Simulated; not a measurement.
# Magnetic state of TlNiF3 from several starts

Aim: find out whether TlNiF3 carries moments, and which collinear order costs least.

Main program and level: unnamed code; PBE with U = 6 eV on Ni d; plane-wave spin-polarised DFT, collinear, default PAW files, self-consistent single point.

### 1. The structure

It takes space group Pm-3m (No. 221, cubic). The conventional cell has a = 4.087 Å, b = 4.087 Å, c = 4.087 Å, α = 90.00°, β = 90.00°, γ = 90.00°. Nearest to Tl lie 12 F at 2.89 Å. Nearest to Ni lie 6 F at 2.04 Å. F has 2 Ni at 2.04 Å nearest. Farther neighbours and most contacts between anions are not listed.

Coordinates:

```cif
data_structure
_symmetry_space_group_name_H-M 'Pm-3m'
_symmetry_Int_Tables_number 221
_cell_length_a 4.0874
_cell_length_b 4.0874
_cell_length_c 4.0874
_cell_angle_alpha 90.000
_cell_angle_beta 90.000
_cell_angle_gamma 90.000
_cell_volume 68.29
loop_
_atom_site_label
_atom_site_type_symbol
_atom_site_symmetry_multiplicity
_atom_site_Wyckoff_symbol
_atom_site_fract_x
_atom_site_fract_y
_atom_site_fract_z
_atom_site_occupancy
Tl1 Tl 1 b 0.50000 0.50000 0.50000 1
Ni1 Ni 1 a 0.00000 0.00000 0.00000 1
F1 F 3 d 0.50000 0.00000 0.00000 1
```

### 2. Order 1, typed as ferro +

The first start has every moment pointing the same way.

input.yaml reads:

```yaml
crystal:
  lattice:
    - [4.0873575233, 0.0, 0.0]
    - [0.0, 4.0873575233, 0.0]
    - [0.0, 0.0, 4.0873575233]
  atoms:
    - { symbol: Tl, position: [0.5, 0.5, 0.5] }
    - { symbol: Ni, position: [0.0, 0.0, 0.0], spin: 2.0 }
    - { symbol: F, position: [0.5, 0.0, 0.0] }
    - { symbol: F, position: [0.0, 0.5, 0.0] }
    - { symbol: F, position: [0.0, 0.0, 0.5] }
magnetization:
  spin_polarized: true
kpoints:
  mp_grid: { grid: [8, 8, 8] }
hamiltonian:
  xc: pbe
  hubbard:
    sites: [{ species: Ni, l: d, u_eff: 6.0 }]
    projectors: ortho-atomic
scf:
  occupations: { method: fermi_dirac, width: 0.1 }
checkpoint:
  write: ground.run
  compress: false
  write_wavefunctions: false
  write_every: 100000
```

Launch:

```sh
> dft run input.yaml --threads 4 --pin off --max-ram 8192MiB --backend cpu --events-out ev --progress --plain --runs-dir out
```

Numbers of over 12 decimals in the logs are rounded to 6 here.

What it wrote:

```text
Engine: dft, aarch64-unknown-linux-gnu
Pseudopotentials: kind: paw
Pseudopotential: Tl, paw, valence charge 13, recommended cutoff 420 eV (normal), Tl.paw
Pseudopotential: Ni, paw, valence charge 18, recommended cutoff 420 eV (normal), Ni.paw
Pseudopotential: F, paw, valence charge 7, recommended cutoff 420 eV (normal), F.paw
Functional definition: PBE
  parameter kappa = 0.804
  parameter beta = 0.066725
  exchange = pbe_x(kappa = kappa, mu = beta*pi^2/3)
  correlation = pbe_c(beta = beta)
Crystal: 5 atoms, lattice volume = 68.285 Å³
Basis set: ecut = 420 eV, 1357 PW (Γ)
Bands: 33, of which v1, the nominal top of the filled ones, is band 26 counted from 1 (25 counted from 0)
Symmetry: 48 space group operations
Space group: Pm-3m (ITA 221), of the structure as read, at distance tolerance 4.1e-5 Å
Magnetic group: BNS 221.92 (UNI 1594), of the structure as read, at distance tolerance 4.1e-5 Å
k-points: 35 of 512
Non-local potential: Tl, projectors of the file, l = 0: 2, l = 1: 2, l = 2: 2, l = 3: 1
Non-local potential: Ni, projectors of the file, l = 0: 3, l = 1: 2, l = 2: 3, l = 3: 1
Non-local potential: F, projectors of the file, l = 0: 2, l = 1: 2, l = 2: 1
PAW form: soft (Blöchl's): semilocal exchange-correlation on the pseudo side does not see the compensation charge
PAW one-centre angular grid: Tl, 590 points (default); XC on 64 Gauss nodes
PAW one-centre angular grid: Ni, 590 points (default); XC on 64 Gauss nodes
PAW one-centre angular grid: F, 110 points (default); XC on 64 Gauss nodes
Initial density: superposition of atomic densities (chi_scale 0.1, normalization cell, long waves kept (reshape's long-wave potential 0.05 eV rms))
Starting moments: Σ|m| = 2 μB on 1 of 5 sites
Initial wavefunctions: pseudopotential atomic-orbital guess
Functional: x = pbe(κ = 0.804, μ = 0.219515), c = pbe(β = 0.066725)
SCF iter   1: F=—  HF=-19723.843795 eV  |F-HF|=—  |Δ(HF+E_count)|=         —  Δρ=3.08e-1 (↑1.34e-1 ↓3.08e-1)  dr2=9.86e1  dr2_m=7.27e0  M=0.379 μB ∫|m|=0.394 μB  β_m=0.30  ethr=3.10e-3  ⟨swp⟩=6.1  Hψ=9194  notcnv=0
preconditioner: auto → Kerker (q_TF=auto, 2.607 Å⁻¹)  [metal: Δε(μ)=0.006 eV  Ē_g=15.694 eV  σ=0.100 eV  W_gap=0.01  n_scr=18 (ndim 8)  ℏωp=29.8 eV  f_vac=0.000  D(μ)=7.47/eV (n_scr^D=92)]
spin=Collinear: Kerker preconditioning applied to the charge; magnetization (m = ρ↑ − ρ↓) channel mixes plain (no charge-response kernel on spin).
SCF iter   2: F=—  HF=-19706.976480 eV  |F-HF|=—  |Δ(HF+E_count)|=    1.69e1  Δρ=5.11e-2 (↑3.43e-2 ↓5.11e-2)  dr2=3.61e0  dr2_m=1.81e-1  M=1.593 μB ∫|m|=1.595 μB  β_m=1.00  ethr=3.10e-3  ⟨swp⟩=3.9  Hψ=6193  notcnv=0  defer=138
SCF iter   3: F=—  HF=-19706.574233 eV  |F-HF|=—  |Δ(HF+E_count)|=   4.02e-1  Δρ=4.63e-2 (↑2.90e-2 ↓4.63e-2)  dr2=1.64e0  dr2_m=3.69e-1  M=1.933 μB ∫|m|=1.954 μB  β_m=1.00  ethr=3.10e-3  ⟨swp⟩=2.3  Hψ=4625  notcnv=0  defer=138
SCF iter   4: F=—  HF=-19706.993540 eV  |F-HF|=—  |Δ(HF+E_count)|=   4.19e-1  Δρ=1.55e-2 (↑1.55e-2 ↓1.25e-2)  dr2=3.74e-1  dr2_m=5.21e-2  M=1.999 μB ∫|m|=2.029 μB  β_m=1.00  ethr=3.10e-3  ⟨swp⟩=2.4  Hψ=4984  notcnv=0  defer=138
SCF iter   5: F=—  HF=-19707.619519 eV  |F-HF|=—  |Δ(HF+E_count)|=   6.26e-1  Δρ=1.41e-2 (↑5.92e-3 ↓1.41e-2)  dr2=2.50e-1  dr2_m=2.24e-2  M=2.000 μB ∫|m|=2.035 μB  β_m=0.30  ethr=7.19e-4  ⟨swp⟩=2.3  Hψ=3966  notcnv=0  defer=138
Mixer restart at iter 5: flushing history
spin-set hold released at iteration 5 (site moments contracting): the magnetisation degrees of freedom join the quasi-Newton model from the next iteration; the mixer history was flushed
SCF iter   6: F=—  HF=-19708.043300 eV  |F-HF|=—  |Δ(HF+E_count)|=   4.24e-1  Δρ=1.30e-2 (↑4.82e-3 ↓1.30e-2)  dr2=2.16e-1  dr2_m=2.11e-2  M=2.000 μB ∫|m|=2.034 μB  β_m=0.65  ethr=4.81e-4  ⟨swp⟩=1.5  Hψ=2838  notcnv=0  defer=138
SCF iter   7: F=—  HF=-19708.451068 eV  |F-HF|=—  |Δ(HF+E_count)|=   4.08e-1  Δρ=4.85e-3 (↑4.85e-3 ↓3.75e-3)  dr2=4.73e-2  dr2_m=3.46e-4  M=2.000 μB ∫|m|=2.026 μB  β_m=0.68  ethr=4.16e-4  ⟨swp⟩=2.0  Hψ=3980  notcnv=0  defer=141
SCF iter   8: F=—  HF=-19708.446280 eV  |F-HF|=—  |Δ(HF+E_count)|=   4.79e-3  Δρ=2.16e-3 (↑1.87e-3 ↓2.16e-3)  dr2=2.78e-2  dr2_m=9.18e-5  M=2.000 μB ∫|m|=2.026 μB  β_m=0.70  ethr=9.09e-5  ⟨swp⟩=2.1  Hψ=4821  notcnv=0  defer=140
SCF iter   9: F=—  HF=-19708.438703 eV  |F-HF|=—  |Δ(HF+E_count)|=   7.58e-3  Δρ=1.13e-3 (↑1.05e-3 ↓1.13e-3)  dr2=9.90e-3  dr2_m=8.08e-5  M=2.000 μB ∫|m|=2.025 μB  β_m=0.84  ethr=5.34e-5  ⟨swp⟩=2.2  Hψ=2819  notcnv=0  defer=140
SCF iter  10: F=—  HF=-19708.434579 eV  |F-HF|=—  |Δ(HF+E_count)|=   4.12e-3  Δρ=5.51e-4 (↑4.21e-4 ↓5.51e-4)  dr2=9.45e-4  dr2_m=1.57e-5  M=2.000 μB ∫|m|=2.024 μB  β_m=0.85  ethr=1.90e-5  ⟨swp⟩=2.1  Hψ=3169  notcnv=0  defer=140
SCF iter  11: F=—  HF=-19708.434233 eV  |F-HF|=—  |Δ(HF+E_count)|=   3.45e-4  Δρ=2.34e-4 (↑2.09e-4 ↓2.34e-4)  dr2=1.20e-4  dr2_m=1.85e-7  M=2.000 μB ∫|m|=2.024 μB  β_m=0.85  ethr=1.82e-6  ⟨swp⟩=2.2  Hψ=3819  notcnv=0  defer=139
SCF iter  12: F=—  HF=-19708.434227 eV  |F-HF|=—  |Δ(HF+E_count)|=   6.80e-6  Δρ=4.91e-5 (↑4.91e-5 ↓4.29e-5)  dr2=5.32e-6  dr2_m=4.21e-8  M=2.000 μB ∫|m|=2.024 μB  β_m=0.92  ethr=2.31e-7  ⟨swp⟩=2.0  Hψ=3209  notcnv=0  defer=139
SCF iter  13: F=—  HF=-19708.434233 eV  |F-HF|=—  |Δ(HF+E_count)|=   6.75e-6  Δρ=1.76e-5 (↑1.56e-5 ↓1.76e-5)  dr2=8.02e-7  dr2_m=4.62e-9  M=2.000 μB ∫|m|=2.024 μB  β_m=0.96  ethr=1.02e-8  ⟨swp⟩=2.0  Hψ=3361  notcnv=0  defer=139
SCF iter  14: F=-19708.434235 eV  HF=-19708.434235 eV  |F-HF|=8.02e-8  |Δ(HF+E_count)|=   1.37e-6  Δρ=5.17e-6 (↑4.07e-6 ↓5.17e-6)  dr2=4.79e-8  dr2_m=1.59e-9  M=2.000 μB ∫|m|=2.024 μB  ethr=1.92e-10  ⟨swp⟩=1.1  Hψ=6086  notcnv=0
SCF 1 converged in 14 iterations: F = -19708.434235 eV  dr2 = 4.79e-8
  greatest PAW one-centre occupation: 1.002 electrons in one spin orbital (limit 2), on the Ni atom at site 1 (counted from 0), in its partial waves of l = 1
Symmetry: 8 space group operations
k-points: 90 of 512
Initial density: read from a saved state, or passed on in memory by an earlier SCF of this step, an earlier step, the calling program or the single point that the run made first
Starting moments: Σ|m| = 2 μB on 1 of 5 sites; this step starts from the density that it was given
Initial wavefunctions: those read from a saved state, or passed on in memory by an earlier step or the calling program
iter 1 solved again at ethr=9.22e-11 eV; its pass at ethr=1.92e-6 eV (dr2=4.80e-8 eV) is discarded
SCF iter   1: F=—  HF=-19708.434235 eV  |F-HF|=—  |Δ(HF+E_count)|=         —  Δρ=5.19e-6 (↑4.07e-6 ↓5.19e-6)  dr2=4.80e-8  dr2_m=1.59e-9  M=2.000 μB ∫|m|=2.024 μB  ethr=9.22e-11  ⟨swp⟩=1.0  Hψ=28820  notcnv=0
preconditioner: auto → Resta (q_TF=auto, 2.607 Å⁻¹)  ε∞=4.7  [insulator: Δε(μ)=3.198 eV  Ē_g=15.479 eV  σ=0.100 eV  W_gap=1.00  n_scr=18 (ndim 8)  ℏωp=29.8 eV  f_vac=0.016  D(μ)=0.00/eV (n_scr^D=0)  ε∞_Penn≈4.7]
spin=Collinear: Resta preconditioning applied to the charge; magnetization (m = ρ↑ − ρ↓) channel mixes plain (no charge-response kernel on spin).
an SCF along what the orbitals of the run's state read of its open shells (or to have them read: on a GPU, or by another smearing), with 40 of the crystal's symmetry operations given up (90 k-points in place of 35), reached no lower state that the run goes on to. This is no proof of a minimum
SCF converged after 14 iterations
Magnetization: 2.0000 μB (27.0000 up, 25.0000 down)
Absolute magnetization: 2.0229 μB (∫|ρ↑−ρ↓|, with the PAW one-centre terms)
Spin contamination: 0.0013 ħ² per cell (⟨S²⟩ above its minimum at these occupations)
Per-site moments (μB) at R_I (Å): [(-0.00057746, 1.192207), (1.779935, 0.843017), (0.045230, 0.843017), (0.045230, 0.843017), (0.045230, 0.843017)]
Free energy (F): -19708.434235 eV
Harris-Foulkes:  -19708.434235 eV  (|F-HF|=8.02e-8)
Internal energy: -19708.434235 eV  (E = F + TS)
E sigma→0 (E₀):  -19708.434235 eV
Entropy (-TS):   -0.000000 eV (-0.000 meV/atom)
Fermi energy:    8.582098 eV
--- Per-component energies (eV) ---
  E_band       = -541.133714
  E_kinetic    = 1223.733305
  E_local      = -7260.282024  (includes V_loc(G=0)·N_el)
  E_nonlocal   = 1181.725592
  E_hartree    = 2942.353839
  E_xc         = -552.647611
  E_vxc        = -554.657784  (∫ρ·V_xc dr)
  E_hubbard    = 0.540132  (on-site DFT+U / exact-exchange correction)
  E_vhub       = -23.450309  (the Hubbard potential's part of the band-sum identity)
  E_paw        = -12394.459921  (= ΣΔE_a)
  E_vpaw       = -992.923686  (= ΣTr[D̂ρ^β])
  E_aug_tail   = 0.007247  (compensation charges beyond the density's cutoff)
  E_ewald      = -4849.404795
  E_smearing   = -0.000000  (= −TS)
  E_closure    = 0.000000  (closes the sum)
  Σ components = -19708.434235   (vs F -19708.434235, Δ=0.00e0)
Occupation matrices written to <dir>
```

The job ended after 7.1 s (4 threads of Arm Neoverse V1, shared host; peak memory 0.94 GiB; 27 s of CPU time).

Site moment by atom:

```
atom  site moment (μB)
 Tl1              0.00
 Ni2              1.78
  F3              0.05
  F4              0.05
  F5              0.05
```

The run ends ferromagnetic, with moments up to 1.78 μB.

### 3. Start 2: antiferro q=(1/2,1/2,1/2) +−

Wavevectors q are in fractions of the reciprocal vectors of the first cell as typed.

Now an order with opposed moments, at the same cutoff and smearing.

The shells start from the occupation matrices of the lowest run so far, in the hope that the orders share one orbital state.

The cell is doubled to 10 atoms to hold this order.

input.yaml reads:

```yaml
crystal:
  lattice:
    - [8.1747150466, 0.0, 0.0]
    - [4.0873575233, 4.0873575233, 0.0]
    - [4.0873575233, 0.0, 4.0873575233]
  atoms:
    - { symbol: Tl, position: [0.75, 0.5, 0.5] }
    - { symbol: Tl, position: [0.25, 0.5, 0.5] }
    - { symbol: Ni, position: [0.0, 0.0, 0.0], spin: 2.0 }
    - { symbol: Ni, position: [0.5, 0.0, 0.0], spin: -2.0 }
    - { symbol: F, position: [0.25, 0.0, 0.0] }
    - { symbol: F, position: [0.75, 0.0, 0.0] }
    - { symbol: F, position: [0.75, 0.5, 0.0] }
    - { symbol: F, position: [0.25, 0.5, 0.0] }
    - { symbol: F, position: [0.75, 0.0, 0.5] }
    - { symbol: F, position: [0.25, 0.0, 0.5] }
magnetization:
  spin_polarized: true
kpoints:
  mp_grid: { grid: [4, 8, 8] }
hamiltonian:
  xc: pbe
  hubbard:
    occupation_matrices:
      a1_more:
        matrix:
          - [0.9977, 0.0, 0.0, 0.0, 0.0]
          - [0.0, 0.998, 0.0, 0.0, 0.0]
          - [0.0, 0.0, 0.998, 0.0, 0.0]
          - [0.0, 0.0, 0.0, 0.9977, 0.0]
          - [0.0, 0.0, 0.0, 0.0, 0.998]
      a1_less:
        matrix:
          - [0.0936, 0.0, 0.0, 0.0, 0.0]
          - [0.0, 0.998, 0.0, 0.0, 0.0]
          - [0.0, 0.0, 0.998, 0.0, 0.0]
          - [0.0, 0.0, 0.0, 0.0936, 0.0]
          - [0.0, 0.0, 0.0, 0.0, 0.998]
    sites:
      - { site: 2, l: d, u_eff: 6.0, starting_ns: [{ spin: up, occupation_matrix: a1_more }, { spin: down, occupation_matrix: a1_less }] }
      - { site: 3, l: d, u_eff: 6.0, starting_ns: [{ spin: up, occupation_matrix: a1_less }, { spin: down, occupation_matrix: a1_more }] }
    projectors: ortho-atomic
scf:
  occupations: { method: fermi_dirac, width: 0.1 }
  lower_state_search: "off"
checkpoint:
  write: ground.run
  compress: false
  write_wavefunctions: false
  write_every: 100000
output:
  write_density: true
  write_potential: true
  elf: true
  volumetric_format: npy
```

What it wrote:

```text
[...]
Crystal: 10 atoms, lattice volume = 136.571 Å³
Basis set: ecut = 420 eV, 2685 PW (Γ)
Bands: 65, of which v1, the nominal top of the filled ones, is band 52 counted from 1 (51 counted from 0)
Symmetry: 48 space group operations
[...]
k-points: 19 of 256
[...]
Starting moments: Σ|m| = 4 μB on 2 of 10 sites
Starting magnetic order: antiferromagnet; a translation exchanges its spin sublattices: spin-degenerate at every k-point
[...]
SCF iter   1: F=—  HF=-39442.911407 eV  |F-HF|=—  |Δ(HF+E_count)|=         —  Δρ=2.30e-1 (↑2.30e-1 ↓2.30e-1)  dr2=1.86e2  dr2_m=1.33e1  M=0.000 μB ∫|m|=0.382 μB  β_m=0.30  ethr=3.10e-3  ⟨swp⟩=5.2  Hψ=4275  notcnv=0  defer=40
[...]
SCF iter  12: F=-39416.972244 eV  HF=-39416.972244 eV  |F-HF|=1.43e-8  |Δ(HF+E_count)|=   1.58e-7  Δρ=1.53e-6 (↑1.53e-6 ↓1.53e-6)  dr2=1.76e-8  dr2_m=1.98e-11  M=0.000 μB ∫|m|=3.843 μB  ethr=9.62e-11  ⟨swp⟩=9.5  Hψ=3965  notcnv=0
SCF 1 converged in 12 iterations: F = -39416.972244 eV  dr2 = 1.76e-8
[...]
SCF converged after 12 iterations
Magnetization: 0.0000 μB (52.0000 up, 52.0000 down)
Absolute magnetization: 3.8410 μB (∫|ρ↑−ρ↓|, with the PAW one-centre terms)
[...]
Per-site moments (μB) at R_I (Å): [(-6.421132455970892e-18, 1.192207), (6.421132455970862e-18, 1.192207), (1.751184, 0.843017), (-1.751184, 0.843017), (-2.863734624101437e-17, 0.843017), (3.188618136485054e-16, 0.843017), (1.8018651023446393e-17, 0.843017), (-1.8018651023446147e-17, 0.843017), (-2.6279680492278705e-17, 0.843017), (2.6279680492278674e-17, 0.843017)]
Free energy (F): -39416.972244 eV
[...]
Internal energy: -39416.972244 eV  (E = F + TS)
E sigma→0 (E₀):  -39416.972244 eV
Entropy (-TS):   -0.000000 eV (-0.000 meV/atom)
Fermi energy:    8.657749 eV
[...]
--- Specified on-site occupations, and those of the state reported ---
  electrons in the specified blocks: 16.3412 specified, 16.3905 found
  site 3 (l=d) ↑: largest change of an orbital's occupation 0.0107; electrons 3.1812 specified, 3.2044 found; spectral distance 0.0151
  site 2 (l=d) ↓: largest change of an orbital's occupation 0.0107; electrons 3.1812 specified, 3.2044 found; spectral distance 0.0151
[...]
--- Band table (eV; the first three rows and the last of 38) ---
  k-point 0 ↑: bands = [... 48 lower, 4.9230, 4.9230, 4.9230, 5.2719, 10.9372, 10.9372, 13.1823, 14.0680, ... 9 higher]
  k-point 1 ↑: bands = [... 48 lower, 4.8791, 4.9287, 5.0546, 5.6193, 10.8682, 10.9373, 13.1420, 13.7392, ... 9 higher]
  k-point 2 ↑: bands = [... 48 lower, 4.8756, 4.9427, 5.7686, 6.2384, 10.6830, 10.9378, 12.5590, 13.1558, ... 9 higher]
  k-point 18 ↓: bands = [... 48 lower, 5.0791, 5.0791, 6.5420, 6.5631, 10.7734, 10.7734, 12.4304, 12.4757, ... 9 higher]
Occupation matrices written to <dir>
```

The job ended after 4.3 s (4 threads; peak memory 0.75 GiB; 16 s of CPU time).

Site moment by atom:

```
atom  site moment (μB)
 Tl1              0.00
 Tl2              0.00
 Ni3              1.75
 Ni4             -1.75
  F5              0.00
  F6              0.00
  F7              0.00
  F8              0.00
  F9              0.00
 F10              0.00
```

The run ends antiferromagnetic, with moments up to 1.75 μB, 10.4 meV an atom below the first run in free energy.

### 4. Order 3, typed as antiferro q=(0,0,1/2) +−

A self-consistent run from these starting moments shows which magnetic state they lead to.

The shells start from the occupation matrices of the lowest run so far, in the hope that the orders share one orbital state.

This order needs a doubled cell of 10 atoms.

This run holds the same structure in another cell (a 8.175 → 4.087 Å, b 5.780 → 4.087 Å, c 5.780 → 8.175 Å, α 60.0 → 90.0°, β 45.0 → 90.0°, γ 45.0 → 90.0°).

input.yaml reads:

```yaml
crystal:
  lattice:
    - [4.0873575233, 0.0, 0.0]
    - [0.0, 4.0873575233, 0.0]
    - [0.0, 0.0, 8.1747150466]
  atoms:
    - { symbol: Tl, position: [0.5, 0.5, 0.25] }
    - { symbol: Tl, position: [0.5, 0.5, 0.75] }
    - { symbol: Ni, position: [0.0, 0.0, 0.0], spin: 2.0 }
    - { symbol: Ni, position: [0.0, 0.0, 0.5], spin: -2.0 }
    - { symbol: F, position: [0.5, 0.0, 0.0] }
    - { symbol: F, position: [0.5, 0.0, 0.5] }
    - { symbol: F, position: [0.0, 0.5, 0.0] }
    - { symbol: F, position: [0.0, 0.5, 0.5] }
    - { symbol: F, position: [0.0, 0.0, 0.25] }
    - { symbol: F, position: [0.0, 0.0, 0.75] }
magnetization:
  spin_polarized: true
kpoints:
  mp_grid: { grid: [8, 8, 4] }
hamiltonian:
  xc: pbe
  hubbard:
    occupation_matrices:
      a1_more:
        matrix:
          - [0.9964, 0.0, 0.0, 0.0, 0.0]
          - [0.0, 0.998, 0.0, 0.0, 0.0]
          - [0.0, 0.0, 0.998, 0.0, 0.0]
          - [0.0, 0.0, 0.0, 0.9964, 0.0]
          - [0.0, 0.0, 0.0, 0.0, 0.998]
      a1_less:
        matrix:
          - [0.1043, 0.0, 0.0, 0.0, 0.0]
          - [0.0, 0.998, 0.0, 0.0, 0.0]
          - [0.0, 0.0, 0.998, 0.0, 0.0]
          - [0.0, 0.0, 0.0, 0.1043, 0.0]
          - [0.0, 0.0, 0.0, 0.0, 0.998]
    sites:
      - { site: 2, l: d, u_eff: 6.0, starting_ns: [{ spin: up, occupation_matrix: a1_more }, { spin: down, occupation_matrix: a1_less }] }
      - { site: 3, l: d, u_eff: 6.0, starting_ns: [{ spin: up, occupation_matrix: a1_less }, { spin: down, occupation_matrix: a1_more }] }
    projectors: ortho-atomic
scf:
  occupations: { method: fermi_dirac, width: 0.1 }
  lower_state_search: "off"
checkpoint:
  write: ground.run
  compress: false
  write_wavefunctions: false
  write_every: 100000
```

What it wrote:

```text
[...]
Crystal: 10 atoms, lattice volume = 136.571 Å³
Basis set: ecut = 420 eV, 2699 PW (Γ)
Bands: 65, of which v1, the nominal top of the filled ones, is band 52 counted from 1 (51 counted from 0)
Symmetry: 16 space group operations
[...]
k-points: 45 of 256
[...]
Starting moments: Σ|m| = 4 μB on 2 of 10 sites
[...]
Free energy (F): -39416.905640 eV
[...]
Internal energy: -39416.905640 eV  (E = F + TS)
E sigma→0 (E₀):  -39416.905640 eV
Entropy (-TS):   -0.000000 eV (-0.000 meV/atom)
Fermi energy:    8.601599 eV
[...]
--- Specified on-site occupations, and those of the state reported ---
  electrons in the specified blocks: 16.3788 specified, 16.3666 found
[...]
Occupation matrices written to <dir>
[key lines of the parts left out:]
SCF converged after 13 iterations
Magnetization: 0.0000 μB (52.0000 up, 52.0000 down)
```

It took 9.7 s on 4 threads; peak memory 0.94 GiB.

Site moment by atom:

```
atom  site moment (μB)
 Tl1              0.00
 Tl2              0.00
 Ni3              1.77
 Ni4             -1.77
  F5              0.04
  F6             -0.04
  F7              0.04
  F8             -0.04
  F9              0.00
 F10              0.00
```

The run ends antiferromagnetic, with moments up to 1.77 μB, 3.72 meV an atom below the first run in free energy.

(Continued in part 2 of 2.)

[Logs and program files are shortened in this print: banners, set-up blocks, solver, clock and traceback lines can be left out without a mark of their own.]

[Logs are printed without paths, hosts, clocks, repeated set-up lines and the standing remarks that a program may print on its own settings, such as how far it seeks lower states.]

[Hosts, paths, dates, database ids (printed as entryN), source tags and the programs' standing remarks are cut or masked in the printed files.]

[Where a cell is said to come from a database of computed structures, the database is the Materials Project.]
